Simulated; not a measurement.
# La2O3 (P-3m1): energy less the reference against volume, fitted and tested on a withheld row

System: La2O3 (P-3m1), 3 O and 2 La in the cell. From the study “Phonons of La2O3 (P-3m1) against volume”.

Method: DFT LDA, scalar-relativistic, plane waves, PAW; PAW set soft_1. Settings shared by all rows: cutoff 420 eV, 9×9×4 k-mesh. Spin-orbit coupling is left out, which can matter for the heavy elements here. The PAW files were made for PBE; the program adapts parts of them to the functional of the run, but their partial waves stay those of PBE, an approximation that was not tested in this session. Only the zone centre was solved, so an instability at another wavevector cannot show here.

Each row is one cell with its response, relaxed at fixed volume as far as symmetry leaves anything free; energies are extrapolated to zero smearing, and E0 is that at rest; the axis is the Cartesian z axis of the cell; shape and atoms are relaxed in each cell where symmetry leaves them free.

Results; the value marked ? is withheld:

```csv
volume (Å³/atom),energy less the reference (meV/atom)
13.987,70.23
14.298,43.49
14.609,23.74
14.92,10.23
15.231,2.50
15.386,0.62
15.541,0.00
15.852,2.34
16.163,?
16.474,19.87
```

**Question.** What energy less the reference should the row at volume = 16.163 Å³/atom hold? Fit a suitable law to the other rows.

**Law.** Energy against volume follows the Birch–Murnaghan form, which is a polynomial in the Eulerian strain: third order, a cubic in t = (V/15.386)^(−2/3) − 1. In symbols, E = c0 + c1 t + c2 t² + c3 t³, with energy less the reference in meV/atom.

**Fit.** Least squares on 9 rows gives c0 = 0.62339, c1 = 182.713, c2 = 13635.1 and c3 = -3895.81.

```csv
volume (Å³/atom),t,computed,fit,computed − fit
13.987,0.065616,70.23,70.217,0.013
14.298,0.050107,43.49,43.523,-0.033
14.609,0.03515,23.74,23.724,0.016
14.92,0.020715,10.23,10.225,0.005
15.231,0.006773,2.50,2.485,0.015
15.386,0,0.62,0.623,-0.003
15.541,-0.0066602,0.00,0.012,-0.012
15.852,-0.019695,2.34,2.344,-0.004
16.474,-0.044528,19.87,19.867,0.003
```

The slope vanishes at t = -0.006681, so the minimum lies at V = 15.386 × (1 + t)^(−3/2) = 15.54 Å³/atom. There B = V d²E/dV² = (4/9)(1 + t)² (d²E/dt²) / V = 124 GPa.

**Prediction.** At volume = 16.163 Å³/atom, t = -0.032311, so the law predicts 9.086 meV/atom. The computed value is 9.09 meV/atom, within one unit of its last digit of the prediction. The row lies between fitted rows, so this is an interpolation. The miss is of the size of the rounding of the printed values.

Measured cost of this study's runs, whether or not they are used above (LDA, La2O3, 5 atoms, k-mesh 9×9×4, cutoff 420 eV), all on 4 threads of Arm Neoverse V2, shared host:

| run | runs | wall time |
| --- | --- | --- |
| cell relaxation | 11 | 5.2 to 17 s each |
| DFPT phonons and Raman tensors | 1 | 6.2 min |
| DFPT phonons | 9 | 79 to 89 s each |

[Logs are printed without paths, hosts, clocks, repeated set-up lines and the standing remarks that a program may print on its own settings, such as how far it seeks lower states.]

[Hosts, paths, dates, database ids (printed as entryN), source tags and the programs' standing remarks are cut or masked in the printed files.]
